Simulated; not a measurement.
# Bands by layer and vacuum level of bilayer T-YbI2

Aim: the bands that angle-resolved photoemission would see on bilayer T-YbI2, and the vacuum level.

Program: an electronic-structure code. Level of theory: DFT, PBEsol+U, plane-wave PAW, default files, scalar-relativistic, in the first sound run; inputs show where later runs differ. Results are calculated unless marked as measured.

## 1. Set-up

The cell holds 6 atoms: 4 I and 2 Yb. Cell: a = 4.496 Å, b = 4.496 Å, c = 26.251 Å, α = 90.0°, β = 90.0°, γ = 120.0°. It derives from YbI2. How the cell was made: sheets cut from a layered crystal; 2 sheets. Regions: L1, 1 atom (1 I); L2, 1 atom (1 Yb); L3, 1 atom (1 I); rest, 3 atoms (2 I and 1 Yb). Vacuum lies along c.

## 2. Bands by layer

This is the main run. States are solved along the surface zone's path and weighed by where they lie along the normal, since photoemission sees the top layers.

The input, input.yaml:

```yaml
crystal:
  lattice:
    - [4.49569814, 0.0, 0.0]
    - [-2.24784907, 3.893388797, 0.0]
    - [0.0, 0.0, 26.2512288904]
  atoms:
    - { symbol: I, position: [0.6666666667, 0.3333333333, 0.6893720148] }
    - { symbol: Yb, position: [0.0, 0.0, 0.6238458727], spin: 1.0 }
    - { symbol: I, position: [0.3333333333, 0.6666666667, 0.5586911627] }
    - { symbol: I, position: [0.6666666667, 0.3333333333, 0.4413088373] }
    - { symbol: Yb, position: [0.0, 0.0, 0.3761541273], spin: 1.0 }
    - { symbol: I, position: [0.3333333333, 0.6666666667, 0.3106279852] }
magnetization:
  spin_polarized: true
kpoints:
  mp_grid: { grid: [6, 6, 1] }
scf:
  occupations: { method: fermi_dirac, width: 0.02 }
  n_extra_bands: 13
hamiltonian:
  xc: pbesol
  pseudopotentials: { kind: paw }
  hubbard:
    projectors: ortho-atomic
    sites: [{ species: Yb, l: f, u_eff: 6 }]
output:
  forces: true
  write_potential: true
  volumetric_format: []
  dos:
    projected: true
    de: 0.05
    e_range: [-30, 12]
    method: { smearing: { sigma: 0.12, scheme: gaussian } }
  eigenstates:
    kpoints:
      - [0.33333333, 0.33333333, 0.0]
      - [0.31666667, 0.31666667, 0.0]
      - [0.3, 0.3, 0.0]
      - [0.28333333, 0.28333333, 0.0]
      - [0.26666667, 0.26666667, 0.0]
      - [0.25, 0.25, 0.0]
      # [... 40 more points ...]
      - [0.36666667, 0.26666667, 0.0]
      - [0.35, 0.3, 0.0]
    e_range: [-8.0, 6.0]
    unfold:
      supercell_matrix: [[1, 0, 0], [0, 1, 0], [0, 0, 1]]
      layers:
        axis: 3
        edges: [0.158254, 0.408732, 0.408832, 0.591168, 0.591268, 0.841746]
```

On the command line:

```
$ dft run input.yaml --threads 8 --pin off --max-ram 20480MiB --backend cpu --events-out ev --progress --plain --runs-dir out
```

Numbers of over 12 decimals in the logs are rounded to 6 here.

Output:

```text
scf.n_extra_bands = 13 over 58 filled bands (N_el = 116.0): the run solves 71 bands
Engine: dft, x86_64-unknown-linux-gnu
Pseudopotentials: kind: paw
Pseudopotential: I, paw, valence charge 17, recommended cutoff 420 eV (normal), I.paw
Pseudopotential: Yb, paw, valence charge 24, recommended cutoff 420 eV (normal), Yb.paw
Functional definition: PBEsol
  exchange = pbesol_x
  correlation = pbesol_c
Crystal: 6 atoms, lattice volume = 459.488 Å³
Basis set: ecut = 420 eV, 9009 PW (Γ), exchange–correlation on 64×64×360 points (8 copies of the dense FFT grid, shifted against one another)
Bands: 71, of which v1, the nominal top of the filled ones, is band 58 counted from 1 (57 counted from 0)
Symmetry: 12 space group operations
Space group: P-3m1 (ITA 164), of the structure as read, at distance tolerance 7.7e-5 Å
Magnetic group: BNS 164.85 (UNI 1315), of the structure as read, at distance tolerance 7.7e-5 Å
k-points: 7 of 36
Non-local potential: I, projectors of the file, l = 0: 2, l = 1: 2, l = 2: 2, l = 3: 2
Non-local potential: Yb, projectors of the file, l = 0: 3, l = 1: 2, l = 2: 2, l = 3: 3
PAW form: soft (Blöchl's): semilocal exchange-correlation on the pseudo side does not see the compensation charge
PAW frozen core: I, regenerated for the run's functional, and the local potential with it (the file was generated under x = pbe(κ = 0.804, μ = 0.219515), c = pbe(β = 0.066725))
PAW frozen core: Yb, regenerated for the run's functional, and the local potential with it (the file was generated under x = pbe(κ = 0.804, μ = 0.219515), c = pbe(β = 0.066725))
PAW one-centre angular grid: I, 590 points (default); XC on 64 Gauss nodes
PAW one-centre angular grid: Yb, 590 points (default); XC on 64 Gauss nodes
Initial density: superposition of atomic densities (neutral atoms: chi_scale 0, normalization atom)
Initial wavefunctions: pseudopotential atomic-orbital guess
Functional: x = pbesol(κ = 0.804, μ = 0.123457), c = pbesol(β = 0.046)
iter 1 solved again at ethr=2.48e-3 eV; its pass at ethr=3.10e-3 eV (dr2=2.88e0 eV) is discarded
SCF iter   1: F=—  HF=-57086.738440 eV  |F-HF|=—  |Δ(HF+E_count)|=         —  Δρ=2.00e-2 (↑2.00e-2 ↓5.50e-3)  dr2=2.40e0  dr2_m=3.02e-1  M=1.477 μB ∫|m|=1.487 μB  β_m=0.30  ethr=2.48e-3  ⟨swp⟩=1.8  Hψ=5380  notcnv=0
preconditioner: auto → none  [metal: Δε(μ)=0.032 eV  Ē_g=8.599 eV  σ=0.020 eV  W_gap=0.34  n_scr=96 (ndim 8)  ℏωp=13.4 eV  f_vac=0.508  D(μ)=0.64/eV (n_scr^D=4)  sad-step TF]
SCF iter   2: F=—  HF=-57085.639534 eV  |F-HF|=—  |Δ(HF+E_count)|=    1.10e0  Δρ=1.14e-2 (↑1.14e-2 ↓6.47e-3)  dr2=1.48e0  dr2_m=3.39e-2  M=1.807 μB ∫|m|=1.810 μB  β_m=0.45  ethr=2.07e-3  ⟨swp⟩=2.8  Hψ=1635  notcnv=0
SCF iter   3: F=—  HF=-57086.512744 eV  |F-HF|=—  |Δ(HF+E_count)|=   8.73e-1  Δρ=9.37e-3 (↑2.49e-3 ↓9.37e-3)  dr2=4.09e-1  dr2_m=1.16e-1  M=1.622 μB ∫|m|=1.631 μB  β_m=0.43  ethr=1.28e-3  ⟨swp⟩=4.3  Hψ=2381  notcnv=0
SCF iter   4: F=—  HF=-57086.270629 eV  |F-HF|=—  |Δ(HF+E_count)|=   2.42e-1  Δρ=3.90e-3 (↑3.78e-3 ↓3.90e-3)  dr2=3.28e-2  dr2_m=5.66e-2  M=1.597 μB ∫|m|=1.608 μB  β_m=0.51  ethr=3.53e-4  ⟨swp⟩=5.1  Hψ=2498  notcnv=0
SCF iter   5: F=—  HF=-57086.616771 eV  |F-HF|=—  |Δ(HF+E_count)|=   3.46e-1  Δρ=6.47e-3 (↑1.48e-3 ↓6.47e-3)  dr2=3.06e-1  dr2_m=5.77e-2  M=1.403 μB ∫|m|=1.432 μB  β_m=0.51  ethr=2.83e-5  ⟨swp⟩=6.6  Hψ=2651  notcnv=0
SCF iter   6: F=—  HF=-57086.640150 eV  |F-HF|=—  |Δ(HF+E_count)|=   2.34e-2  Δρ=4.93e-3 (↑6.24e-4 ↓4.93e-3)  dr2=1.31e-1  dr2_m=2.71e-2  M=1.388 μB ∫|m|=1.415 μB  β_m=0.45  ethr=2.83e-5  ⟨swp⟩=7.0  Hψ=2597  notcnv=0
SCF iter   7: F=—  HF=-57086.713823 eV  |F-HF|=—  |Δ(HF+E_count)|=   7.37e-2  Δρ=3.28e-3 (↑5.28e-4 ↓3.28e-3)  dr2=4.23e-2  dr2_m=1.14e-2  M=1.334 μB ∫|m|=1.365 μB  β_m=0.27  ethr=2.83e-5  ⟨swp⟩=5.9  Hψ=2435  notcnv=0
SCF iter   8: F=—  HF=-57087.152680 eV  |F-HF|=—  |Δ(HF+E_count)|=   4.39e-1  Δρ=4.90e-3 (↑7.12e-4 ↓4.90e-3)  dr2=8.12e-2  dr2_m=2.75e-2  M=1.128 μB ∫|m|=1.163 μB  β_m=0.78  ethr=2.83e-5  ⟨swp⟩=5.0  Hψ=2296  notcnv=0  defer=1
SCF iter   9: F=—  HF=-57087.049608 eV  |F-HF|=—  |Δ(HF+E_count)|=   1.03e-1  Δρ=2.70e-3 (↑3.59e-4 ↓2.70e-3)  dr2=4.04e-2  dr2_m=7.94e-3  M=1.153 μB ∫|m|=1.197 μB  β_m=0.80  ethr=2.83e-5  ⟨swp⟩=3.0  Hψ=1699  notcnv=0  defer=1
[...]
SCF iter  23: F=—  HF=-57090.781961 eV  |F-HF|=—  |Δ(HF+E_count)|=   1.65e-4  Δρ=9.96e-5 (↑1.91e-5 ↓9.96e-5)  dr2=3.60e-5  dr2_m=1.31e-5  M=0.000 μB ∫|m|=0.003 μB  β_m=0.53  ethr=2.95e-8  ⟨swp⟩=3.0  Hψ=2146  notcnv=0
Initial density: handed on by an earlier stage of this run
iter 1 solved again at ethr=3.12e-8 eV; its pass at ethr=8.62e-7 eV (dr2=3.62e-5 eV) is discarded
SCF iter   1: F=—  HF=-57090.781962 eV  |F-HF|=—  |Δ(HF+E_count)|=         —  Δρ=1.04e-4 (↑1.68e-5 ↓1.04e-4)  dr2=4.37e-5  dr2_m=1.31e-5  M=0.000 μB ∫|m|=0.003 μB  ethr=3.12e-8  ⟨swp⟩=4.1  Hψ=9786  notcnv=0
preconditioner: auto → Resta (q_TF=auto, 2.169 Å⁻¹)  ε∞=4.0  [insulator: Δε(μ)=2.885 eV  Ē_g=7.806 eV  σ=0.020 eV  W_gap=1.00  n_scr=96 (ndim 8)  ℏωp=13.4 eV  f_vac=0.517  D(μ)=0.00/eV (n_scr^D=0)  ε∞_Penn≈4.0  vacuum switching on, ρ_ref=4.4e-3 e/Å³]
spin=Collinear: Resta preconditioning applied to the charge; magnetization (m = ρ↑ − ρ↓) channel mixes plain (no charge-response kernel on spin).
SCF iter   2: F=—  HF=-57090.782087 eV  |F-HF|=—  |Δ(HF+E_count)|=   1.24e-4  Δρ=1.31e-4 (↑1.31e-4 ↓1.20e-4)  dr2=2.85e-4  dr2_m=2.23e-7  M=0.000 μB ∫|m|=0.001 μB  β_m=0.30  ethr=3.12e-8  ⟨swp⟩=3.1  Hψ=2304  notcnv=0
SCF iter   3: F=—  HF=-57090.781961 eV  |F-HF|=—  |Δ(HF+E_count)|=   1.26e-4  Δρ=1.86e-5 (↑1.09e-5 ↓1.86e-5)  dr2=1.27e-5  dr2_m=1.28e-7  M=0.000 μB ∫|m|=0.001 μB  β_m=0.28  ethr=3.12e-8  ⟨swp⟩=3.0  Hψ=2064  notcnv=0
SCF iter   4: F=—  HF=-57090.781953 eV  |F-HF|=—  |Δ(HF+E_count)|=   8.24e-6  Δρ=1.36e-5 (↑1.36e-5 ↓9.07e-6)  dr2=8.25e-6  dr2_m=8.82e-8  M=0.000 μB ∫|m|=0.001 μB  β_m=0.47  ethr=1.09e-8  ⟨swp⟩=2.6  Hψ=1776  notcnv=0
SCF iter   5: F=—  HF=-57090.781950 eV  |F-HF|=—  |Δ(HF+E_count)|=   2.46e-6  Δρ=3.50e-6 (↑3.50e-6 ↓2.60e-6)  dr2=3.62e-7  dr2_m=1.28e-8  M=0.000 μB ∫|m|=0.000 μB  β_m=0.62  ethr=7.11e-9  ⟨swp⟩=2.1  Hψ=1397  notcnv=0
iter 6 did not close the SCF: its close was put off for a magnetic moment that had not settled (scf_convergence_deferred on its scf_iter line)
SCF iter   6: F=-57090.781950 eV  HF=-57090.781950 eV  |F-HF|=1.89e-8  |Δ(HF+E_count)|=   7.72e-8  Δρ=2.05e-6 (↑1.78e-6 ↓2.05e-6)  dr2=5.06e-8  dr2_m=1.00e-9  M=0.000 μB ∫|m|=0.000 μB  β_m=0.81  ethr=8.62e-11  ⟨swp⟩=11.9  Hψ=9515  notcnv=0
SCF iter   7: F=-57090.781950 eV  HF=-57090.781950 eV  |F-HF|=1.80e-9  |Δ(HF+E_count)|=   2.18e-8  Δρ=8.33e-7 (↑8.33e-7 ↓6.99e-7)  dr2=1.15e-8  dr2_m=4.58e-11  M=0.000 μB ∫|m|=0.000 μB  ethr=4.36e-11  ⟨swp⟩=7.1  Hψ=7200  notcnv=0
SCF 1 converged in 7 iterations: F = -57090.781950 eV  dr2 = 1.15e-8
  greatest PAW one-centre occupation: 0.999 electrons in one spin orbital (limit 2), on the I atom at site 3 (counted from 0), in its partial waves of l = 2
WARN: The output density's exchange-correlation potential varies sharply where the density is thin. Do not read a vacuum level from v_tot or v_xc, or from such a field of the output density. On a cell that repeats whose density bears no net charge and no dipole along the vacuum's axis use v_es (v_loc + v_h of the components); under efield.dipole_correction with no amplitude use v_es + v_field, which holds any externa [...]
NSCF: frozen V_eff on 48 k-points
SCF converged after 30 iterations (23 of them in the search for the orbital order of the open f shells)
Magnetization: 0.0000 μB (58.0000 up, 58.0000 down)
Absolute magnetization: 0.0000 μB (∫|ρ↑−ρ↓|, with the PAW one-centre terms)
Spin contamination: 0.0000 ħ² per cell (⟨S²⟩ above its minimum at these occupations)
Per-site moments (μB) at R_I (Å): [(-9.524556420133745e-7, 1.284458), (3.3953557958931707e-7, 1.282241), (-1.0285158389009445e-6, 1.282241), (-1.0285158388274157e-6, 1.282241), (3.395355794830837e-7, 1.282241), (-9.524556421329228e-7, 1.284458)]
Free energy (F): -57090.781950 eV
Harris-Foulkes:  -57090.781950 eV  (|F-HF|=1.80e-9)
Internal energy: -57090.781950 eV  (E = F + TS)
E sigma→0 (E₀):  -57090.781950 eV
Fermi energy:    1.863865 eV
--- Per-component energies (eV) ---
  E_band       = -2326.768515
  E_kinetic    = 1459.667676
  E_local      = -108864.626972  (includes V_loc(G=0)·N_el)
  E_nonlocal   = 790.029693
  E_hartree    = 53379.097007
  E_xc         = -828.687632
  E_vxc        = -913.938046  (∫ρ·V_xc dr)
  E_hubbard    = 0.204628  (on-site DFT+U / exact-exchange correction)
  E_vhub       = -83.385537  (the Hubbard potential's part of the band-sum identity)
  E_paw        = -33441.218901  (= ΣΔE_a)
  E_vpaw       = -1472.692046  (= ΣTr[D̂ρ^β])
  E_aug_tail   = 0.000088  (compensation charges beyond the density's cutoff)
  E_ewald      = 30410.845508
  E_core_change = 3.906956  (= ΣΔE_core)
  E_smearing   = -0.000000  (= −TS)
  E_closure    = -0.000000  (closes the sum)
  Σ components = -57090.781950   (vs F -57090.781950, Δ=0.00e0)
--- Forces (eV/Å), atoms counted from 1 ---
  atom   1  I      0.00000000    -0.00000000     0.06993405
  atom   2  Yb    -0.00000000     0.00000000     0.05014937
  atom   3  I      0.00000000     0.00000000     0.02843241
  atom   4  I     -0.00000000     0.00000000    -0.02843241
  atom   5  Yb     0.00000000    -0.00000000    -0.05014937
  atom   6  I      0.00000000     0.00000000    -0.06993405
  max |Σ_I F_I| component: 1.39e-17 eV/Å
--- Band table (eV; the first three rows and the last of 14) ---
  k-point 0 ↑: bands = [... 54 lower, 0.3659, 0.4107, 0.4107, 0.4247, 3.7461, 4.0529, 4.5808, 4.5808, ... 9 higher]
  k-point 1 ↑: bands = [... 54 lower, 0.2614, 0.2688, 0.3148, 0.3611, 4.0062, 4.1747, 4.8055, 4.9541, ... 9 higher]
  k-point 2 ↑: bands = [... 54 lower, 0.1545, 0.1803, 0.2103, 0.2185, 3.5198, 3.7218, 5.1057, 5.4080, ... 9 higher]
  k-point 6 ↓: bands = [... 54 lower, 0.0603, 0.0673, 0.0694, 0.0694, 4.5909, 5.0480, 5.1932, 5.1932, ... 9 higher]
Occupation matrices written to <dir>
```

Elapsed: 65 s, on 8 threads of AMD EPYC 7B13 (Zen 3), shared host; peak memory 3 GiB.

Numbers from this step:

- free energy: -57090.7820 eV
- Fermi energy: 1.864 eV
- symmetry operations: 12
- gap on the k-mesh: 2.883 eV
- zero of energy: valence-band maximum
- share of occupied states in no projected shell: 0.0026 of the occupied states in the window
- ionisation potential, upper face: 5.800 eV
- upper vacuum level less the lowest empty level (Kohn–Sham affinity): 2.917 eV
- ionisation potential, lower face: 5.800 eV

A(k,E), total, spin up over k along the path and E. Zero: valence-band maximum.

Ten even steps from '0' (0.0 eV⁻¹) to '9' (22.4 eV⁻¹), each cell a mean:
```
222212222211212222232222232222
000122221110001101222111111100
321000112222222244211111111123
012222222233332200000000000011
000000000111111111000000001000
000000000000000000011111100000
000000000000000000000000000000
000000000000000000000000000000
000000000000000000000000000000
000000000000000000000000000000
000000000112221100000000000000
999999999887778899999999988999
000000011111111111000000000000
222222223344444333333333322222
222333333222222222222222233222
222111111000000011111111111222
111121111000000011111111111111
000000000000000000000000000000
000000000000000000000000000000
000000000000000000000000000000
000000000000000000000000000000
000000000000000000000000000000
```
Columns: k along the path (Å⁻¹) from 0 to 2.20; rows upwards: E (eV) from -6.26 to 6.16.

A(k,E), total, spin dn over k along the path and E. Zero: valence-band maximum.

Ten even steps from '_' (0.0 eV⁻¹) to '@' (22.4 eV⁻¹), each cell a mean:
```
::::::::..::::::::::....::..::::::::::--::::::::::--::::::::
______..::::::::......______....__..::::::..............____
--::..______....::::::::::::::::====::..................::--
__..::::::::::::::::--------::::________________________....
__________________..................________________..______
______________________________________............__________
____________________________________________________________
____________________________________________________________
____________________________________________________________
____________________________________________________________
__________________....::::::....____________________________
@@@@@@@@@@@@@@@@@@%%%%######%%%%@@@@@@@@@@@@@@@@@@%%%%@@@@@@
______________......................________________________
::::::::::::::::----==========--------------------::::::::::
::::::------------::::::::::::::::::::::::::::::::----::::::
::::::............______________......................::::::
........::........______________............................
____________________________________________________________
____________________________________________________________
____________________________________________________________
____________________________________________________________
____________________________________________________________
```
Columns: k along the path (Å⁻¹) from 0 to 2.20; rows upwards: E (eV) from -6.26 to 6.16.

A(k,E), top over k along the path and E. Zero: valence-band maximum.

Ten even steps from '0' (0.0 eV⁻¹) to '9' (22.0 eV⁻¹), each cell a mean:
```
111111111111111111121122221111
000112110000000001121111111100
210000012211111133211000001112
011221111122222200000000000010
000000000010000010000000000000
000000000000000000000000000000
000000000000000000000000000000
000000000000000000000000000000
000000000000000000000000000000
000000000000000000000000000000
000000000012221100000000000000
999999998887677888999999988999
000000001111111110000000000000
111111112222223222222222211111
211222222111111111111111122111
111100000000000000000000000111
000010000000000000010000000000
000000000000000000000000000000
000000000000000000000000000000
000000000000000000000000000000
000000000000000000000000000000
000000000000000000000000000000
```
Columns: k along the path (Å⁻¹) from 0 to 2.20; rows upwards: E (eV) from -6.26 to 6.16.

A(k,E), middle over k along the path and E. Zero: valence-band maximum.

Ten even steps from '0' (0.0 eV⁻¹) to '9' (6.1 eV⁻¹), each cell a mean:
```
455334543333333335674443355554
011344332211011213433322222210
531101235544444477533222222235
124554444455655510000011000121
000001122344234332100000002100
000000000000110000123322220000
000000000000000000000000000000
000000000000000000000000000000
000000000000000000000000000000
000000000000000000000000000000
000000000011221000000000000000
111111122222112222211111111111
000001112222222222110000000000
677677778999999998799999878876
555677777777787766766777787545
676434443110001134432222224776
677775443222222234466543345666
000000000000000000000122210000
000000000000000000000000000000
000000000000000000000000000000
000000000000000000000000000000
000000000000000000000000000000
```
Columns: k along the path (Å⁻¹) from 0 to 2.20; rows upwards: E (eV) from -6.26 to 6.16.

Peaks of A(k,E) at the labelled points: for each region the eleven nearest the zero at most, each over 6 % of that point's highest, and the highest may be left out; weight and spread sum the levels within three half widths or 0.3 eV, so near peaks share levels. Peaks of the spectral function, the first 40 of 98 rows:

```csv
point,weight on,E (eV),A (1/eV),weight near the peak,rms spread of levels (eV)
K,total,-3.16,13.87,8,0.125
K,total,-2.88,34.13,8,0.125
K,total,-2.52,25.93,4,0
K,total,-2.12,14.66,6,0.137
K,total,-1.82,36.26,8,0.131
K,total,-1.48,26.77,4,0
K,total,-0.38,154.4,28,0.02
K,total,4.16,13.03,2,0
K,total,4.62,16.75,10,0.078
K,total,4.78,36.48,10,0.078
K,total,4.82,35.91,10,0.078
K,top,-2.9,7.202,1.726,0.122
K,top,-2.52,10.9,1.713,0
K,top,-2.12,5.036,2.332,0.132
K,top,-1.82,13.14,2.818,0.128
K,top,-1.48,6.815,0.99,0
K,top,-0.38,76.09,13.8,0.02
K,top,4.16,4.742,0.725,0
K,top,4.62,6.899,3.937,0.079
K,top,4.78,14.4,3.937,0.079
K,top,6.06,5.633,2.364,0.061
K,middle,-3.16,7.713,4.544,0.127
K,middle,-2.88,19.92,4.544,0.127
K,middle,-2.52,4.131,0.573,0
K,middle,-2.12,4.582,1.334,0.145
K,middle,-1.8,10.33,1.725,0.017
K,middle,-1.48,13.12,2.017,0
K,middle,-0.38,2.194,0.396,0.021
K,middle,4.16,3.534,0.548,0
K,middle,4.64,2.968,2.118,0.074
K,middle,4.84,8.354,2.118,0.074
K,middle,5.74,5.716,0.874,0
Γ,total,-3.42,12.91,2,0
Γ,total,-2.86,13.06,2,0
Γ,total,-1.82,38.29,10,0.047
Γ,total,-1.76,38.58,10,0.047
Γ,total,-1.32,35.28,10,0.067
Γ,total,-1.26,36.08,10,0.067
Γ,total,-0.4,91.69,18,0.075
Γ,total,-0.16,25.44,28,0.177
```

(Part 1 of 3 ends here.)

[Logs are printed without paths, hosts, clocks, repeated set-up lines and the standing remarks that a program may print on its own settings, such as how far it seeks lower states.]

[Hosts, paths, dates, database ids (printed as entryN), source tags and the programs' standing remarks are cut or masked in the printed files.]

[Maps of the electrostatic potential energy from the program leave out the sawtooth potential of an applied field or a dipole correction, so their vacuum need not be flat; work functions include it.]
